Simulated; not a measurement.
# V_Ca in CaV2O6 (C2/m), charge +1

Aim: the structure, spin and electronic states of V_Ca in CaV2O6 (C2/m) with charge +1. The model is a cell of 36 host atoms with 1 Ca taken out.

Main program and level: unnamed code; plane-wave PAW DFT, PBEsol; relaxation and single points of a defect supercell at fixed charge in a uniform background.

Report form: the programs' logs are mostly left out.

## Step 1: Set-up

The cell holds 35 atoms: 3 Ca, 8 V and 24 O. Its edges and angles: a = 8.027 Å, b = 11.336 Å, c = 11.018 Å, α = 42.1°, β = 91.6°, γ = 66.9°. It derives from CaV2O6 (space group C2/m). Nearest the centre at fractional (0.500, 0.500, 0.500): O34 at 2.31 Å, O25 at 2.31 Å, O28 at 2.34 Å, O31 at 2.34 Å, O23 at 2.34 Å, O20 at 2.34 Å, O13 at 3.37 Å, O18 at 3.37 Å. The cell carries charge +1.

The host's dielectric constants go in as inputs: principal values (3.38, 3.74, 4.53) for the electrons alone, principal values (7.44, 9.29, 17.15) with the ions, computed on the host (DFPT, PBEsol).

The cell's shortest repeat is 7.2 Å.

Spin is on, and the cell's moment is fixed at 3 μB.

## Step 2: Relaxation, PBEsol

Each atom starts 0.05 Å or so off its site in a random direction: a symmetric start keeps its symmetry, and would miss off-centre moves and Jahn–Teller distortions. Forces are taken at one point at (¼, ¼, ¼). The cell holds 1 electron fewer than the neutral one, with a uniform background that keeps it neutral on the whole. The moment is locked at 3 μB to get this spin state; other moments, where tried, are runs of their own.

Contents of qp1_M3.relax/input.yaml:

```yaml
crystal:
  lattice:
    - [-1.64344355, 3.6165548, 6.97519453]
    - [8.76195196, 0.0, 7.19285333]
    - [10.40539551, 3.6165548, 0.2176588]
  atoms:
    - { symbol: Ca, position: [0.0, 0.0, 0.0] }
    - { symbol: Ca, position: [0.0, 0.0, 0.5] }
    - { symbol: Ca, position: [0.5, 0.5, 0.0] }
    - { symbol: Ca, position: [0.5, 0.5, 0.5] }
    - { symbol: V, position: [0.21464272, 0.46012428, 0.28535728] }
    - { symbol: V, position: [0.21464272, 0.46012428, 0.78535728] }
    - { symbol: V, position: [0.71464272, 0.96012428, 0.28535728] }
    - { symbol: V, position: [0.71464272, 0.96012428, 0.78535728] }
[... 24 atom lines left out ...]
    - { symbol: O, position: [0.17967527, 0.07129721, 0.32032473] }
    - { symbol: O, position: [0.17967527, 0.07129721, 0.82032473] }
    - { symbol: O, position: [0.67967527, 0.57129721, 0.32032473] }
    - { symbol: O, position: [0.67967527, 0.57129721, 0.82032473] }
  supercell: [1, 1, 1]
  defects: [{ vacancy: 3 }]
total_charge: 1
basis:
  ecutwfc: 420
  xc_grid: 2
hamiltonian:
  xc: pbesol
kpoints:
  mp_grid: { grid: [1, 1, 1], shift: [0.25, 0.25, 0.25] }
magnetization:
  spin_polarized: true
  initial_magnetization: 3
  spin_locking: { lock_magnetization: hard }
scf:
  occupations: { method: fixed }
  max_iter: 60
output:
  forces: true
  charged_corrections:
    epsilon: [[3.38, 0.0, 0.03], [0.0, 4.53, 0.0], [0.03, 0.0, 3.74]]
    static_epsilon: [[7.76, 0.0, 0.7], [0.0, 17.15, 0.0], [0.7, 0.0, 8.97]]
relax:
  f_tol: 0.02
  max_steps: 80
  random_displacement: { amplitude: 0.05, seed: 5085 }
checkpoint:
  write: "../qp1_M3.relax.run"
  compress: false
  write_wavefunctions: true
  write_every: 100000
```

Started as:

```sh
$ dft run input.yaml --threads 2 --pin off --max-ram 3768MiB --backend cpu --events-out ev --progress --plain --runs-dir out
```

It took 4.1 min on 2 threads of Arm Neoverse V2, shared host; peak memory 1.4 GiB.

Relaxation path:

| step | energy less that of the first step (eV) | largest force component (eV/Å) |
| --- | --- | --- |
| 1 | 0.0000 | 3.9325 |
| 2 | -0.6956 | 1.9639 |
| 3 | -0.9749 | 0.5690 |
| 4 | -1.0760 | 0.2328 |
| 5 | -1.1033 | 0.0902 |
| 6 | -1.1058 | 0.0459 |
| 7 | -1.1069 | 0.0217 |
| 8 | -1.1062 | 0.0847 |
| 9 | -1.1075 | 0.0137 |

Relaxation step 8 was tried and not accepted.

The atoms that moved most (Å, from the sites as typed, ahead of the random displacement, the mean shift of all atoms taken out):

```csv
atom,dx,dy,dz,length
O28,0.226,-0.192,0.078,0.306
O31,0.182,0.197,0.112,0.290
O20,-0.181,-0.187,-0.107,0.282
O23,-0.188,0.189,-0.089,0.281
O17,0.207,-0.003,0.114,0.237
O14,-0.204,0.002,-0.113,0.233
O32,0.159,0.039,0.125,0.206
O35,0.148,-0.050,0.101,0.186
```

Final coordinates:

```xyz
35
Lattice="-1.6434 3.6166 6.9752 8.7620 0.0000 7.1929 10.4054 3.6166 0.2177" Properties=species:S:1:pos:R:3 pbc="T T T"
Ca    0.0048    0.0092   -0.0011
Ca    5.1859    1.8067    0.1059
Ca    3.5561    1.8081    7.0814
V     6.5238    1.8276    4.7800
V    11.8073    3.6127    5.0576
V    10.1719    3.6112   11.9941
V    15.2941    5.4141   11.9823
V     2.2403    1.8207    2.4058
V     7.3408    3.6218    2.3826
V     5.7039    3.6203    9.3230
V    11.0006    5.4048    9.6051
O     1.6720    1.7969    4.3252
O     6.8402    3.6204    4.3250
O     5.0622    3.6186   11.2362
O    10.4545    5.4237   11.5269
O     7.0760    1.8106    2.8593
O    12.4619    3.6138    3.1475
O    10.6802    3.6141   10.0574
O    15.8342    5.4347   10.0527
O     7.4643    1.6213    6.1105
O    12.7370    3.6213    6.4740
O     2.3461    3.6122    6.1907
O     7.4572    5.6140    6.1291
O     4.9522    1.8566    5.2557
O    10.2627    3.5951    5.4661
O     8.6032    3.6138   12.4014
O    13.7238    5.3887   12.4605
O    10.1007    1.6170    8.2431
O    15.1599    3.6121    8.1911
O     4.7669    3.6195    7.9117
O    10.0571    5.6219    8.2774
O     3.8199    1.8477    1.9596
O     8.9065    3.6294    1.9631
O     7.2463    3.6265    8.9035
O    12.5709    5.3757    9.1287
```

The largest force component ends at 0.0137 eV/Å, within the tolerance of 0.02 eV/Å. The energy fell by 1.11 eV, counted from the randomly displaced start.

The atoms nearest to the centre after the run:

```csv
atom,distance (Å)
O34,2.286
O25,2.288
O23,2.612
O20,2.615
O31,2.622
O28,2.626
O18,3.447
O13,3.452
```

## Step 3: Single point

The relaxed structure is kept and the sampling changed to a 2×2×2 shifted mesh. This run also reports how far each state near the gap is spread, and the spin density at the nuclei.

The sampling is now a 2×2×2 shifted mesh.

Contents of qp1_M3.point/input.yaml:

```yaml
crystal:
  checkpoint: "../qp1_M3.relax.run"
  host: checkpoint
total_charge: 1
basis:
  ecutwfc: 420
  xc_grid: 2
hamiltonian:
  xc: pbesol
kpoints:
  mp_grid: { grid: [2, 2, 2], shift: [0.5, 0.5, 0.5] }
magnetization:
  spin_polarized: true
  initial_magnetization: 3
  spin_locking: { lock_magnetization: hard }
scf:
  occupations: { method: fermi_dirac, width: 0.01 }
  max_iter: 60
output:
  forces: true
  eigenvalues: true
  charged_corrections:
    epsilon: [[3.38, 0.0, 0.03], [0.0, 4.53, 0.0], [0.03, 0.0, 3.74]]
    static_epsilon: [[7.76, 0.0, 0.7], [0.0, 17.15, 0.0], [0.7, 0.0, 8.97]]
    defect_position: [0.5, 0.5, 0.5]
  eigenstates: { localisation: true }
  populations: true
  efg: {}
checkpoint:
  read: "../qp1_M3.relax.run"
  write: "../qp1_M3.point.run"
  compress: false
  write_wavefunctions: false
  write_every: 100000
```

The job ended after 1.9 min (2 threads; peak memory 1.6 GiB; 3.8 min of CPU time).

Under PBEsol at a 2×2×2 shifted mesh the largest force component on this structure is 0.22 eV/Å, so it isn't at rest in these settings.

States next to the filling edge at the first k-point, on the run's own zero (eigenstates.tsv). The participation number counts the atoms that a state is spread over, of 35; bands count from 0.

```csv
spin,band,energy (eV),occupation,participation,largest share on,share
down,131,2.435,1.00,16.9,O23,0.10
down,132,2.542,1.00,15.5,O22,0.11
down,133,2.597,1.00,18.0,O34,0.09
down,134,2.654,1.00,18.4,O15,0.08
down,135,2.710,0.99,21.7,O19,0.07
down,136,2.737,0.92,17.9,O25,0.10
down,137,2.782,0.11,19.3,O13,0.08
down,138,2.879,0.00,17.7,O17,0.12
down,139,2.909,0.00,15.9,O14,0.12
down,140,5.747,0.00,8.3,V9,0.18
down,141,5.814,0.00,8.5,V6,0.19
up,134,2.328,1.00,19.0,O28,0.08
up,135,2.392,1.00,20.3,O26,0.08
up,136,2.441,1.00,20.5,O15,0.09
up,137,2.474,1.00,22.5,O33,0.07
up,138,2.502,1.00,17.5,O19,0.11
up,139,2.522,1.00,18.1,O18,0.09
up,140,5.758,0.00,8.1,V9,0.19
up,141,5.821,0.00,8.3,V6,0.19
up,142,5.888,0.00,12.0,V5,0.15
up,143,5.919,0.00,12.2,V7,0.13
up,144,5.955,0.00,8.3,V11,0.18
```

Löwdin populations of the atoms near the centre, and their excess over far atoms of the same element, which can also hold differences between inequivalent host sites (the log counts sites from 0):

```csv
atom,distance from the centre (Å),electrons,excess
O34,2.29,6.311,-0.305
O25,2.29,6.312,-0.304
O23,2.61,6.496,-0.121
O20,2.61,6.497,-0.119
O31,2.62,6.497,-0.119
O28,2.63,6.502,-0.114
O18,3.45,6.651,0.035
O13,3.45,6.649,0.033
```

The largest moments in the atoms' spheres: O17 0.25, O14 0.24, O31 0.17, O20 0.16, O34 0.16, O25 0.16 μB.

Isotropic hyperfine couplings from the contact spin densities (Fermi contact term with core polarisation, no dipolar part), the largest:

```csv
atom,isotope,distance from the centre (Å),contact spin density (e/Å³),A (MHz)
V11,51V,3.75,-0.0899,-5.2
V4,51V,3.75,-0.0885,-5.1
V7,51V,3.74,-0.0883,-5.1
V8,51V,3.75,-0.0860,-5.0
V10,51V,3.73,-0.0746,-4.3
V5,51V,3.72,-0.0741,-4.3
O17,17O,5.09,0.136,-4.1
O14,17O,5.09,0.129,-3.9
V9,51V,5.02,-0.0357,-2.1
V6,51V,5.00,-0.0340,-2.0
```

## Step 4: A twin run

The first relaxation is repeated from another random start, with a change in its input.

Contents of qp1_M3.try1/input.yaml:

```yaml
crystal:
  lattice:
    - [-1.64344355, 3.6165548, 6.97519453]
    - [8.76195196, 0.0, 7.19285333]
    - [10.40539551, 3.6165548, 0.2176588]
  atoms:
    - { symbol: Ca, position: [0.0, 0.0, 0.0] }
    - { symbol: Ca, position: [0.0, 0.0, 0.5] }
    - { symbol: Ca, position: [0.5, 0.5, 0.0] }
[... 4 atom lines left out ...]
    - { symbol: V, position: [0.71464272, 0.96012428, 0.78535728] }
    - { symbol: V, position: [0.28535728, 0.03987572, 0.21464272] }
[... 2 atom lines left out ...]
    - { symbol: V, position: [0.78535728, 0.53987572, 0.71464272] }
[... 1 atom line left out ...]
    - { symbol: O, position: [0.42206347, 0.18158981, 0.57793653] }
[... 4 atom lines left out ...]
    - { symbol: O, position: [0.57793653, 0.81841019, 0.42206347] }
[... 1 atom line left out ...]
    - { symbol: O, position: [0.24649445, 0.61793279, 0.25350555] }
[... 2 atom lines left out ...]
    - { symbol: O, position: [0.74649445, 0.11793279, 0.75350555] }
[... 1 atom line left out ...]
    - { symbol: O, position: [0.32032473, 0.42870279, 0.67967527] }
[... 2 atom lines left out ...]
    - { symbol: O, position: [0.25350555, 0.88206721, 0.24649445] }
[... 2 atom lines left out ...]
    - { symbol: O, position: [0.75350555, 0.38206721, 0.74649445] }
[... 2 atom lines left out ...]
    - { symbol: O, position: [0.67967527, 0.57129721, 0.32032473] }
    - { symbol: O, position: [0.67967527, 0.57129721, 0.82032473] }
  supercell: [1, 1, 1]
  defects: [{ vacancy: 3 }]
total_charge: 1
basis:
  ecutwfc: 420
  xc_grid: 2
hamiltonian:
  xc: pbesol
kpoints:
  mp_grid: { grid: [1, 1, 1], shift: [0.25, 0.25, 0.25] }
magnetization:
  spin_polarized: true
  initial_magnetization: 5
  spin_locking: { lock_magnetization: hard }
scf:
  occupations: { method: fixed }
  max_iter: 60
output:
  forces: true
  charged_corrections:
    epsilon: [[3.38, 0.0, 0.03], [0.0, 4.53, 0.0], [0.03, 0.0, 3.74]]
    static_epsilon: [[7.76, 0.0, 0.7], [0.0, 17.15, 0.0], [0.7, 0.0, 8.97]]
    defect_position: [0.5, 0.5, 0.5]
relax:
  f_tol: 0.02
  max_steps: 40
  random_displacement: { amplitude: 0.05, seed: 5181 }
```

It took 5.3 min on 2 threads; peak memory 1.3 GiB; 10 min of CPU time.

The change under test: higher spin. Keys that steer the run, such as step limits, occupations and the start, can differ too, as the input shows.

The steps of the relaxation:

```csv
step,energy less that of the first step (eV),largest force component (eV/Å)
1,0.0000,5.4646
2,-0.6564,2.7724
3,-0.9831,0.5208
4,-1.0835,0.2518
5,-1.0698,0.2448
6,-1.1123,0.0553
7,-1.1157,0.0481
8,-1.1177,0.0490
9,-1.1202,0.0314
10,-1.1216,0.0289
11,-1.1226,0.0231
12,-1.1229,0.0194
```

Relaxation step 5 was tried and not accepted.

The atoms that moved most (Å, from the sites as typed, ahead of the random displacement, the mean shift of all atoms taken out):

```csv
atom,dx,dy,dz,length
O23,-0.344,0.217,-0.056,0.411
O27,-0.239,-0.022,-0.235,0.336
O20,-0.202,-0.186,-0.078,0.286
O17,0.207,-0.001,0.117,0.238
O30,0.184,0.019,-0.143,0.233
O31,0.134,0.151,0.105,0.228
O14,-0.194,0.012,-0.101,0.219
V7,-0.187,-0.005,-0.105,0.214
```

The relaxed structure:

```xyz
35
Lattice="-1.6434 3.6166 6.9752 8.7620 0.0000 7.1929 10.4054 3.6166 0.2177" Properties=species:S:1:pos:R:3 pbc="T T T"
Ca   -0.0640   -0.0463    0.0005
Ca    5.2713    1.8147    0.0877
Ca    3.6335    1.8020    7.1153
V     6.5342    1.8428    4.7845
V    11.8306    3.6021    5.0485
V    10.1941    3.6003   12.0107
V    15.2224    5.4144   11.9532
V     2.1777    1.8024    2.3698
V     7.3841    3.6152    2.4148
V     5.7705    3.6157    9.3549
V    10.9738    5.4072    9.5856
O     1.6163    1.7917    4.3077
O     6.8359    3.6297    4.3344
O     5.0732    3.6233   11.2466
O    10.4126    5.4126   11.5152
O     7.1378    1.8013    2.8916
O    12.4627    3.6103    3.1483
O    10.7061    3.6027   10.0625
O    15.8356    5.4389   10.0553
O     7.4437    1.6165    6.1373
O    12.8194    3.6295    6.4456
O     2.4491    3.6013    6.1733
O     7.3021    5.6366    6.1594
O     4.9491    1.8583    5.2237
O    10.2548    3.5917    5.4568
O     8.6145    3.6115   12.4684
O    13.6216    5.3972   12.3110
O     9.9747    1.6354    8.2470
O    15.2149    3.5981    8.2009
O     4.8568    3.6298    7.9116
O    10.0101    5.5703    8.2684
O     3.7336    1.8063    1.8155
O     8.9761    3.6420    2.0661
O     7.3418    3.5744    8.9955
O    12.5411    5.3697    9.0742
```

With the change (higher spin) the relaxation ends 3.006 eV above the first.

The relaxation ends 32 meV an atom lower than the displaced start, with a largest force component of 0.019 eV/Å.

## Step 5: Outcome

* charge: +1
* total moment: 3.00 μB, locked in the input
* energy gained in the first finished relaxation of this state as set up: 1.11 eV, from the randomly displaced start
* largest displacement from the ideal sites: 0.31 Å
* atoms nearest to the centre: O 2.29, O 2.29, O 2.61, O 2.61, O 2.62, O 2.63 Å
* states at the filling edge: filled in part
* largest moment in an atom's sphere: 0.25 μB on O17; 1 other comes within a tenth of that

**Reading.** At charge +1 the cell relaxes by 1.11 eV from its start (a figure that depends in part on that start) in its first finished relaxation; after the last one (PBEsol) atoms stand up to 0.31 Å from the ideal sites. The energy fell by 1.108 eV from the randomly displaced start; against the sites as typed, O28 ends farthest off, by 0.31 Å, once the mean shift is taken out. Under PBEsol at a 2×2×2 shifted mesh, some levels at the filling edge are filled in part, under a smearing of 0.01 eV. Under PBEsol the spin or a carrier reads as spread out; as far as it is, those hyperfine couplings shrink as the cell grows and aren't those of a centre alone. With the change (higher spin) the relaxation ends 3.006 eV above the first. What this leaves open: the images are only 7.2 Å apart; PBEsol makes the gap too small and tends to spread out bound carriers; force components of up to 0.22 eV/Å remain in a run at the final settings.

[Logs are printed without paths, hosts, clocks, repeated set-up lines and the standing remarks that a program may print on its own settings, such as how far it seeks lower states.]

[Hosts, paths, dates, database ids (printed as entryN), source tags and the programs' standing remarks are cut or masked in the printed files.]

[A defect's name tells the site on which it was built; relaxed atoms can leave that site.]

[For some hosts the program warned that the k-mesh of the response run may be too coarse for force constants and the static dielectric constant; such warnings are not shown here.]
